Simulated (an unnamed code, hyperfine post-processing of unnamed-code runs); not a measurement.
# Li6CuB4O10: working out a paramagnetic 17O shift

A spin-polarised calculation (DFT, PBEsol+U, plane-wave PAW, default files (PAW set soft_2), collinear spin, scalar-relativistic; the unnamed code) with all Cu moments parallel (S = 0.5 each) puts a spin density ρ↑ − ρ↓ of 0.4579 e/Å³, counted along the moments, at one O nucleus (bonded to 1 Cu at 1.98 Å). Take g = 2, spin-only moments and Θ = 0 K (a pure Curie law); γ/2π of 17O is -5.7742 MHz/T.

**Task.** Find the contact field, the hyperfine constant and the contact shift at 320 K and 400 K, supposing that the crystal is a paramagnet with these local moments at both.

1. A spin density ρ_s carries a moment density μB ρ_s, and the contact field is B_c = (2μ₀/3) μB ρ_s. For 1 e/Å³ that is 7.769 T, so B_c = 3.557 T.

2. With H = A S·I summed over the ions, A = γB_c/(2πS) = -5.7742 × 3.557 / 0.5 = -41.1 MHz.

3. In a field B0 the paramagnet reaches only a fraction of saturation, M/M_sat = g μB (S + 1) B0 / [3 k_B (T − Θ)]. At 320 K this is 2.0991e-03 per tesla, or 0.493 % at 2.35 T.

4. The shift is that fraction of B_c over B0, so B0 drops out: δ = 3.557 × 2.0991e-03 × 10⁶ = 7470 ppm at 320 K.

5. At 400 K it scales by (320 − Θ)/(400 − Θ) = 0.800, to 5970 ppm.

6. The sign says that the spin at the nucleus is parallel to the Cu moments. Over this level and the 2 others of the session's ladder with the same moment and an open gap (any hybrids aside), the field runs from 3.56 to 3.70 T. The valence electrons alone give 4.49 T; the rest is the cores' response, which is the less certain part. Orbital and pseudocontact parts are not included.

Run time: 49 s on 4 threads of Arm Neoverse V2, shared host (unnamed code, SCF and fields at the nuclei, PBEsol+U, spin-polarised, Li6CuB4O10, 21 atoms, k-mesh 7×4×3, cutoff 420 eV).

[Hosts, paths, dates, database ids (printed as entryN), source tags and the programs' standing remarks are cut or masked in the printed files.]
